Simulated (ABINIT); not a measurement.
Planning a run of ABINIT 10.8.3 on TlBr (Pm-3m). The input:

```
acell 3*1.0 Angstrom
rprim 
  3.980000000000 0.000000000000 0.000000000000
  0.000000000000 3.980000000000 0.000000000000
  0.000000000000 0.000000000000 3.980000000000
ntypat 2
znucl 81 35
natom 2
typat 1 2
xred 
  0.000000000000 0.000000000000 0.000000000000
  0.500000000000 0.500000000000 0.500000000000
pp_dirpath "pseudos"
pseudos "Tl.upf, Br.upf"
ecut 34
ngkpt 4 4 4
nshiftk 1
shiftk 0 0 0
kptopt 1
chksymbreak 0
istwfk *1
occopt 1
irdwfk 1
optdriver 4
nband 184
gwcalctyp 10
ecutsigx 34
symsigma 1
nkptgw 10
kptgw 
  0.0000000000 0.0000000000 0.0000000000
  0.2500000000 0.0000000000 0.0000000000
  0.5000000000 0.0000000000 0.0000000000
  0.2500000000 0.2500000000 0.0000000000
  0.5000000000 0.2500000000 0.0000000000
  0.5000000000 0.5000000000 0.0000000000
  0.2500000000 0.2500000000 0.2500000000
  0.5000000000 0.2500000000 0.2500000000
  0.5000000000 0.5000000000 0.2500000000
  0.5000000000 0.5000000000 0.5000000000
bdgw 
  16 37
  16 37
  16 37
  16 37
  16 37
  16 37
  16 37
  16 37
  16 37
  16 37
ecuteps 6
irdscr 1
ppmodel 1
irdqps 1
indata_prefix "in"
outdata_prefix "out"
tmpdata_prefix "tmp"
```

```sh
OMP_NUM_THREADS=1 mpirun -n 8 abinit run.abi > log
```

Question: Estimate wall time and host memory on 8 MPI ranks of Intel Xeon Platinum 8259CL at 2.50GHz (Skylake/Cascade Lake), shared host.

It took 11 min; on shared hardware allow 5.3 min to 21 min. Peak host memory was 3.7 GiB.

[Paths, hosts, dates, memory and timing lines, banners, echoed tables and standing remarks are left out of the program output.]

[Logs are printed without paths, hosts, clocks, repeated set-up lines and the standing remarks that a program may print on its own settings, such as how far it seeks lower states.]

[Runs of the session that timed out or met a known fault of the program may be left out.]

[Hosts, paths, dates, database ids (printed as entryN), source tags and the programs' standing remarks are cut or masked in the printed files.]

[G0W0 gaps are taken among the corrected bands and points alone; a level outside them can change the order at an edge.]

[Where the unnamed code stands beside ABINIT at settings called matched, ABINIT's density can come from a denser mesh and the files from another edition; pairs whose starting gaps differed by over 0.03 eV were left out, so agreement reads better than it is.]
